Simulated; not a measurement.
# AlBO3 (R-3c): how G0W0 depends on its starting point

Aim: G0W0 for AlBO3 (R-3c) on several starting functionals, at one mesh, band count and screening cutoff.

Main program and level: unnamed code; G0W0 on several functionals, plane waves, PAW.

Most raw output is cut from this account.

In doubt: masses and optical values from hybrid runs of this build are listed as unsure (step 4), which bears on the screening that GW takes from such a start.

## (1) The starting structure

The structure is trigonal, space group R-3c (No. 167). The conventional cell has a = 4.464 Å, b = 4.464 Å, c = 13.745 Å, α = 90.00°, β = 90.00°, γ = 120.00°. Al has 6 O at 1.92 Å nearest. Nearest to B lie 3 O at 1.38 Å. O has 1 B at 1.38 Å and 2 Al at 1.92 Å nearest. Farther neighbours and most contacts between anions are not listed.

The cell and positions come from the Crystallography Open Database and are kept as given unless a step says otherwise. The default PAW set here is soft_2. Its files were made with PBE.

## (2) G0W0 on LDA

G0W0 replaces the xc potential by the self-energy, built once from these orbitals. Only a window of levels is corrected, while the sums run over the empty bands that the input names.

This step: G0W0 on LDA, plane waves, PAW.

File input.yaml:

```yaml
crystal:
  lattice:
    - [2.2319, 1.2885880658, 4.5816666667]
    - [-2.2319, 1.2885880658, 4.5816666667]
    - [0.0, -2.5771761316, 4.5816666667]
  atoms:
    - { symbol: Al, position: [0.0, 0.0, 0.0] }
    - { symbol: Al, position: [0.5, 0.5, 0.5] }
    - { symbol: B, position: [0.25, 0.25, 0.25] }
    - { symbol: B, position: [0.75, 0.75, 0.75] }
    - { symbol: O, position: [0.94098, 0.55902, 0.25] }
    - { symbol: O, position: [0.25, 0.94098, 0.55902] }
    - { symbol: O, position: [0.55902, 0.25, 0.94098] }
    - { symbol: O, position: [0.05902, 0.44098, 0.75] }
    - { symbol: O, position: [0.75, 0.05902, 0.44098] }
    - { symbol: O, position: [0.44098, 0.75, 0.05902] }
kpoints:
  mp_grid: { grid: [4, 4, 4] }
hamiltonian:
  xc: lda
scf:
  occupations: { method: fixed }
gw:
  n_empty_bands: 329
  ecut_chi: 150.0
  qp_bands: [v3, c3]
  qp_kpoints: band_edges
  screening: { model: contour_deformation }
```

Run with:

```
> dft run input.yaml --threads 3 --pin off --max-ram 64512MiB --backend cuda --events-out ev --progress --plain --runs-dir out --devices 1 --max-vram 24GiB  # rebuilt from the run's record
```

The job ended after 27 s (1 × NVIDIA H100 80GB HBM3 (shared by 3 runs) with 3 threads of AMD EPYC 7R13 (Zen 3), shared host; peak memory 1.4 GiB).

Numbers from this step:

- bands summed: 353
- RPA ε∞ on this mesh (eigenvalues): 2.947, 3.230, 3.230
- plane waves in the screening matrix: 333
- q-points in the mesh: 64
- G0W0 gap on the mesh: 8.559 eV
- k of the valence top: 0, 0, 0
- k of the conduction bottom: 0.25, 0.25, 0.25
- starting gap on the mesh: 5.722 eV
- Z at the valence top: 0.8000
- Z at the conduction bottom: 0.8435
- least direct G0W0 gap on the computed points: 8.781 eV

The gap on the mesh goes from 5.72 eV to 8.56 eV, a correction of +2.84 eV. Between the two edge states, bare exchange in place of the xc potential would open the gap by 11.92 eV, and correlation takes back 9.09 eV.

## (3) G0W0 on PBE

The same correction from a different start measures what one shot leaves open.

This step: G0W0 on PBE, plane waves, PAW.

input.yaml, as its differences from that of step 2:

```diff
@@ -19,3 +19,3 @@
 hamiltonian:
-  xc: lda
+  xc: pbe
 scf:
```

Elapsed: 15 s, on 1 × NVIDIA H100 80GB HBM3 (shared by 3 runs) with 3 threads; peak memory 1.5 GiB; 20 s of CPU time.

This step gave:

```yaml
bands_summed: 353
rpa_eps_infinity_on_this_mesh_eigenvalues: 2.871, 3.155, 3.155
plane_waves_in_the_screening_matrix: 333
q_points_in_the_mesh: 64
g0w0_gap_on_the_mesh: 8.560 eV
k_of_the_valence_top: 0, 0, 0
k_of_the_conduction_bottom: 0.25, 0.25, 0.25
starting_gap_on_the_mesh: 5.941 eV
z_at_the_valence_top: 0.8025
z_at_the_conduction_bottom: 0.8459
least_direct_g0w0_gap_on_the_computed_points: 8.782 eV
```

Against the run with 4×4×4 mesh, 329 empty bands, screening to 150 eV on LDA, the gap moves by +0.001 eV, while the start moved by +0.22 eV.

## (4) G0W0 on HSE06

This step: G0W0 on HSE06, plane waves, PAW.

input.yaml, as its differences from that of step 3:

```diff
@@ -19,3 +19,3 @@
 hamiltonian:
-  xc: pbe
+  xc: hse06
 scf:
```

It took 43 s on 1 × NVIDIA H100 80GB HBM3 (shared by 3 runs) with 3 threads; peak memory 1.8 GiB; 61 s of CPU time.

Numbers from this step:

```yaml
bands_summed: 353
rpa_eps_infinity_on_this_mesh_eigenvalues: 2.546, 2.758, 2.758
plane_waves_in_the_screening_matrix: 333
g0w0_gap_on_the_mesh: 9.375 eV
k_of_the_valence_top: 0, 0, 0
k_of_the_conduction_bottom: 0.25, 0.25, 0.25
starting_gap_on_the_mesh: 7.930 eV
least_direct_g0w0_gap_on_the_computed_points: 9.600 eV
```

Against the run with 4×4×4 mesh, 329 empty bands, screening to 150 eV on PBE, the gap moves by +0.82 eV, while the start moved by +1.99 eV.

## (5) The starts together

All on the 4×4×4 mesh with 329 empty bands and screening to 150 eV. Times are wall times on 1 × NVIDIA H100 80GB HBM3 (shared by 3 runs) with 3 threads of AMD EPYC 7R13 (Zen 3), shared host, good to a factor of about two.

```csv
start,starting gap (eV),shift (eV),G0W0 gap (eV),RPA ε∞ (harmonic mean),"Z (valence, conduction)",time
LDA,5.72,+2.84,8.56,3.13,"0.80, 0.84",27 s
PBE,5.94,+2.62,8.56,3.05,"0.80, 0.85",15 s
HSE06,7.93,+1.44,9.37,2.68,"0.83, 0.87",43 s
```

How the two edges are built up, in eV (the quasiparticle level is the starting level plus Σx plus Σc less Vxc):

```csv
run,edge,start,Σx,Σc,Vxc,Z,QP
LDA,valence top,7.02,-27.36,4.44,-21.68,0.80,5.79
LDA,conduction bottom,12.74,-7.26,-4.64,-13.51,0.84,14.34
PBE,valence top,7.35,-27.45,4.48,-21.58,0.80,5.96
PBE,conduction bottom,13.29,-7.20,-4.55,-12.98,0.85,14.52
HSE06,valence top,6.00,-27.47,4.00,-22.91,0.83,5.44
HSE06,conduction bottom,13.93,-6.84,-4.27,-12.00,0.87,14.82
```

For a hybrid start, Vxc holds its share of exact exchange.

## (6) Results

| Quantity | Value |
| --- | --- |
| G0W0@LDA | 8.56 eV (start 5.72 eV) |
| G0W0@PBE | 8.56 eV (start 5.94 eV) |
| G0W0@HSE06 | 9.37 eV (start 7.93 eV) |
| known limits | not at the basis limit |

What this shows: The starting gaps span 2.21 eV and the G0W0 gaps 0.82 eV. Between LDA and HSE06, 0.82 eV of the 2.21 eV survives, 37 %. HSE06 screens less than LDA (ε∞ 2.68 against 3.13). Of the 0.82 eV by which its G0W0 gap is higher, the correlation part gives +0.81 eV, and exchange with the one-particle terms, which follow the orbitals, +0.003 eV. The smallest correction, +1.44 eV, is on HSE06, the start nearest to reproducing itself. Bands and cutoff are finite, so the gap is not at the basis limit. The miss can reach some tenths of an eV and take either sign; the mesh is an error of its own.

[Paths, hosts, dates, memory and timing lines, banners, echoed tables and standing remarks are left out of the program output.]

[Logs are printed without paths, hosts, clocks, repeated set-up lines and the standing remarks that a program may print on its own settings, such as how far it seeks lower states.]

[Runs of the session that timed out or met a known fault of the program may be left out.]

[Cells called generated may have been cut or substituted from an entry of the Crystallography Open Database or the Materials Project.]

[Hosts, paths, dates, database ids (printed as entryN), source tags and the programs' standing remarks are cut or masked in the printed files.]
